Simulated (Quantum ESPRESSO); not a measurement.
## Magnetic state of NdTe from several starts

Does NdTe prefer parallel or opposed moments, or none?

Program: Quantum ESPRESSO 7.5. Level of theory: PBE with U = 6 eV on Nd f (atomic projectors); plane waves with SSSP 1.3 efficiency PBE potentials, no spin-orbit coupling. Results are calculated unless marked as measured.

### 1. Starting point

The structure is cubic, space group Fm-3m (No. 225). Conventional cell: a = 6.262 Å, b = 6.262 Å, c = 6.262 Å, α = 90.00°, β = 90.00°, γ = 90.00°. Nearest to Nd lie 6 Te at 3.13 Å. Nearest to Te lie 6 Nd at 3.13 Å. Farther neighbours and most contacts between anions are not listed.

The cell comes from the Crystallography Open Database.

### 2. Run 1 (ferro +)

The signs are those of the starting moments on the seeded atoms, the atoms that are given a moment.

Contents of pw.in:

```
&CONTROL
  calculation = 'scf'
  prefix = 'pwscf'
  outdir = './tmp'
  pseudo_dir = './pseudo'
  disk_io = 'nowf'
  tprnfor = .true.
  tstress = .true.
/
&SYSTEM
  ibrav = 0
  nat = 2
  ntyp = 2
  ecutwfc = 50
  ecutrho = 400
  nbnd = 18
  occupations = 'smearing'
  smearing = 'fd'
  degauss = 0.00367493
  nspin = 2
  starting_magnetization(1) = 0.2143
  starting_magnetization(2) = 0
/
&ELECTRONS
  conv_thr = 4d-09
  electron_maxstep = 150
  mixing_beta = 0.3
/
ATOMIC_SPECIES
Nd    144.2420 Nd.paw.z_14.atompaw.wentzcovitch.v1.2.upf
Te    127.6000 Te_pbe_v1.uspp.F.UPF
CELL_PARAMETERS bohr
   0.0000000000    5.9167324962    5.9167324962
   5.9167324962    0.0000000000    5.9167324962
   5.9167324962    5.9167324962    0.0000000000
ATOMIC_POSITIONS crystal
Nd      0.0000000000    0.0000000000    0.0000000000
Te      0.5000000000    0.5000000000    0.5000000000
K_POINTS automatic
6 6 6 0 0 0
HUBBARD {atomic}
U Nd-4f 6.0000
```

Command:

```bash
OMP_NUM_THREADS=1 mpirun -n 2 pw.x -nk 2 -in pw.in > pw.out
```

The program printed:

```text
Program PWSCF v.7.5 starts

     file Nd.paw.z_14.atompaw.wentzcovitch.v1.2.upf: wavefunction(s)  6S 0P 5D 0D 0F renormalized
     Message from routine setup:
     using ibrav=0 with symmetry is DISCOURAGED, use correct ibrav instead

     K-points division:     npool     =       2
     Subspace diagonalization in iterative solution of the eigenvalue problem:

     G-vector sticks info
     --------------------
     sticks:   dense  smooth     PW     G-vecs:    dense   smooth      PW
     Sum        1921     955    295                55849    19795    3287

     Using Slab Decomposition

     bravais-lattice index     =            0
     lattice parameter (alat)  =       8.3675  a.u.
     unit-cell volume          =     414.2627 (a.u.)^3
     number of atoms/cell      =            2
     number of atomic types    =            2
     number of electrons       =        20.00
     number of Kohn-Sham states=           18
     kinetic-energy cutoff     =      50.0000  Ry
     charge density cutoff     =     400.0000  Ry
     scf convergence threshold =      4.0E-09
     mixing beta               =       0.3000
     number of iterations used =            8  plain     mixing
     Exchange-correlation= SLA  PW   PBE  PBE
                           (   1   4   3   4   0   0   0)
     Hubbard projectors: atomic
     Hubbard parameters of DFT+U (Dudarev formulation) in eV:
     U(Nd-4f) =  6.0000

     Internal variables: lda_plus_u =T, lda_plus_u_kind = 0

     Internal variables: orbital_resolved =F, hub_pot_fix =F, apply_U = F

     celldm(1)=   8.367523  celldm(2)=   0.000000  celldm(3)=   0.000000
     celldm(4)=   0.000000  celldm(5)=   0.000000  celldm(6)=   0.000000

     crystal axes: (cart. coord. in units of alat)
               a(1) = (   0.000000   0.707107   0.707107 )
               a(2) = (   0.707107   0.000000   0.707107 )
               a(3) = (   0.707107   0.707107   0.000000 )

     reciprocal axes: (cart. coord. in units 2 pi/alat)
               b(1) = ( -0.707107  0.707107  0.707107 )
               b(2) = (  0.707107 -0.707107  0.707107 )
               b(3) = (  0.707107  0.707107 -0.707107 )

     PseudoPot. # 1 for Nd read from file:
     Nd.paw.z_14.atompaw.wentzcovitch.v1.2.upf
     Pseudo is Projector augmented-wave + core cor, Zval = 14.0
     Generated using ATOMPAW code
     Shape of augmentation charge: BESSEL
     Using radial grid of 1105 points,  8 beta functions with:
                l(1) =   0
                l(2) =   0
                l(3) =   1
                l(4) =   1
                l(5) =   2
                l(6) =   2
                l(7) =   3
                l(8) =   3
     Q(r) pseudized with 0 coefficients

     PseudoPot. # 2 for Te read from file:
     Te_pbe_v1.uspp.F.UPF
     Pseudo is Ultrasoft + core correction, Zval =  6.0
     Generated by new atomic code, or converted to UPF format
     Using radial grid of  891 points,  5 beta functions with:
                l(1) =   0
                l(2) =   0
                l(3) =   1
                l(4) =   1
                l(5) =   2
     Q(r) pseudized with  6 coefficients,  rinner =    1.800   1.800   1.800
                                                       1.800   1.800

     atomic species   valence    mass     pseudopotential
     Nd               14.00   144.24200     Nd( 1.00)
     Te                6.00   127.60000     Te( 1.00)

     Starting magnetic structure
     atomic species   magnetization
     Nd              0.214
     Te              0.000

     48 Sym. Ops., with inversion, found

   Cartesian axes

     site n.     atom                  positions (alat units)
         1        Nd     tau(   1) = (   0.0000000   0.0000000   0.0000000  )
         2        Te     tau(   2) = (   0.7071068   0.7071068   0.7071068  )

     number of k points=    16  Fermi-Dirac smearing, width (Ry)=  0.0037
                       cart. coord. in units 2pi/alat
        k(    1) = (   0.0000000   0.0000000   0.0000000), wk =   0.0046296
        k(    2) = (   0.1178511   0.1178511  -0.1178511), wk =   0.0370370
        k(    3) = (   0.2357023   0.2357023  -0.2357023), wk =   0.0370370
        k(    4) = (  -0.3535534  -0.3535534   0.3535534), wk =   0.0185185
        k(    5) = (   0.2357023   0.0000000  -0.0000000), wk =   0.0277778
        [... 11 further k-points ...]

     Dense  grid:    55849 G-vectors     FFT dimensions: (  54,  54,  54)

     Smooth grid:    19795 G-vectors     FFT dimensions: (  40,  40,  40)

     Generating pointlists ...
     new r_m :   0.2917 (alat units)  2.4407 (a.u.) for type    1
     new r_m :   0.2917 (alat units)  2.4407 (a.u.) for type    2

     Initial potential from superposition of free atoms

     starting charge      19.9936, renormalised to      20.0000

     STARTING HUBBARD OCCUPATIONS:

     =================== HUBBARD OCCUPATIONS ===================
     ------------------------ ATOM    1 ------------------------
     Tr[ns(  1)] (up, down, total) =   3.00000  0.00000  3.00000
     Atomic magnetic moment for atom   1 =   3.00000
     [... lines left out ...]
     Number of occupied Hubbard levels =    3.0000

     Atomic wfc used for Hubbard projectors are NOT orthogonalized

     Starting wfcs are   36 randomized atomic wfcs
     Checking if some PAW data can be deallocated...

     Self-consistent Calculation

     iteration #  1     ecut=    50.00 Ry     beta= 0.30
     Davidson diagonalization with overlap
     ethr =  1.00E-02,  avg # of iterations =  2.0

     =================== HUBBARD OCCUPATIONS ===================
     ------------------------ ATOM    1 ------------------------
     Tr[ns(  1)] (up, down, total) =   4.04659  0.03294  4.07953
     Atomic magnetic moment for atom   1 =   4.01365
     [... lines left out ...]
     Number of occupied Hubbard levels =    4.0795

     total energy              =    -563.55809741 Ry
     estimated scf accuracy    <       0.49372909 Ry

     total magnetization       =     4.00 Bohr mag/cell
     absolute magnetization    =     4.25 Bohr mag/cell

     iteration #  2     ecut=    50.00 Ry     beta= 0.30
     Davidson diagonalization with overlap
     ethr =  2.47E-03,  avg # of iterations =  2.8

     total energy              =    -563.64146293 Ry
     estimated scf accuracy    <       0.40150591 Ry

     total magnetization       =     3.21 Bohr mag/cell
     absolute magnetization    =     3.31 Bohr mag/cell

     iteration #  3     ecut=    50.00 Ry     beta= 0.30
     Davidson diagonalization with overlap
     ethr =  2.01E-03,  avg # of iterations =  1.1

     total energy              =    -563.72948798 Ry
     estimated scf accuracy    <       0.19576056 Ry

     total magnetization       =     3.97 Bohr mag/cell
     absolute magnetization    =     4.13 Bohr mag/cell

     [... further iterations left out ...]

     iteration # 19     ecut=    50.00 Ry     beta= 0.30
     Davidson diagonalization with overlap
     ethr =  2.24E-09,  avg # of iterations =  5.8

     total energy              =    -563.76568844 Ry
     estimated scf accuracy    <       0.00000422 Ry

     total magnetization       =     3.89 Bohr mag/cell
     absolute magnetization    =     4.03 Bohr mag/cell

     iteration # 20     ecut=    50.00 Ry     beta= 0.30
     Davidson diagonalization with overlap
     ethr =  2.24E-09,  avg # of iterations =  1.3

     total energy              =    -563.76568884 Ry
     estimated scf accuracy    <       0.00000006 Ry

     total magnetization       =     3.89 Bohr mag/cell
     absolute magnetization    =     4.03 Bohr mag/cell

     iteration # 21     ecut=    50.00 Ry     beta= 0.30
     Davidson diagonalization with overlap
     ethr =  3.19E-10,  avg # of iterations =  2.7

     total energy              =    -563.76568886 Ry
     estimated scf accuracy    <          9.2E-09 Ry

     total magnetization       =     3.89 Bohr mag/cell
     absolute magnetization    =     4.03 Bohr mag/cell

     iteration # 22     ecut=    50.00 Ry     beta= 0.30
     Davidson diagonalization with overlap
     ethr =  4.62E-11,  avg # of iterations =  4.7

     Magnetic moment per site  (integrated on atomic sphere of radius R)
     atom   1 (R=0.292)  charge= 11.7166  magn=  3.5996
     atom   2 (R=0.292)  charge=  4.4299  magn= -0.0633

     End of self-consistent calculation

     =================== HUBBARD OCCUPATIONS ===================
     ------------------------ ATOM    1 ------------------------
     Tr[ns(  1)] (up, down, total) =   3.65486  0.02449  3.67935
     Atomic magnetic moment for atom   1 =   3.63037
     [... lines left out ...]
     Number of occupied Hubbard levels =    3.6794

     [... lines left out ...]
     the Fermi energy is    10.5750 ev

!    total energy              =    -563.76568887 Ry
     estimated scf accuracy    <          9.6E-10 Ry
     smearing contrib. (-TS)   =      -0.00896365 Ry
     internal energy E=F+TS    =    -563.75672521 Ry

     The total energy is F=E-TS. E is the sum of the following terms:
     one-electron contribution =     -29.36475084 Ry
     hartree contribution      =      29.30393648 Ry
     xc contribution           =     -28.94143846 Ry
     ewald contribution        =    -105.35909192 Ry
     Hubbard energy            =       0.32040559 Ry
     one-center paw contrib.   =    -429.71578606 Ry

     total magnetization       =     3.89 Bohr mag/cell
     absolute magnetization    =     4.03 Bohr mag/cell

     convergence has been achieved in  22 iterations

     Forces acting on atoms (cartesian axes, Ry/au):

     atom    1 type  1   force =    -0.00000000   -0.00000000    0.00000000
     atom    2 type  2   force =     0.00000000    0.00000000   -0.00000000

     Total force =     0.000000     Total SCF correction =     0.000000

     Computing stress (Cartesian axis) and pressure

          total   stress  (Ry/bohr**3)                   (kbar)     P=       53.21
   0.00036170   0.00000000   0.00000000           53.21        0.00        0.00
   0.00000000   0.00036170   0.00000000            0.00       53.21        0.00
   0.00000000   0.00000000   0.00036170            0.00        0.00       53.21

=------------------------------------------------------------------------------=
   JOB DONE.
=------------------------------------------------------------------------------=
```

The job ended after 71 s (2 MPI ranks of Arm Neoverse V2, shared host; peak memory 0.69 GiB).

Spin moment in the atom's sphere by atom:

```csv
atom,spin moment in the atom's sphere (μB)
Nd1,3.60
Te2,-0.06
```

Numbers from this step:

| Item | Value |
| --- | --- |
| smearing term TS | 0.1220 eV |
| pressure | 5.321 GPa |
| magnetization | 3.893 μB |
| absolute magnetization | 4.028 μB |
| final state | ferromagnetic |

(Continued in part 2 of 2.)

[Logs and program files are shortened in this print: banners, set-up blocks, solver, clock and traceback lines can be left out without a mark of their own.]

[Logs are printed without paths, hosts, clocks, repeated set-up lines and the standing remarks that a program may print on its own settings, such as how far it seeks lower states.]

[Hosts, paths, dates, database ids (printed as entryN), source tags and the programs' standing remarks are cut or masked in the printed files.]

[Where a cell is said to come from a database of computed structures, the database is the Materials Project.]
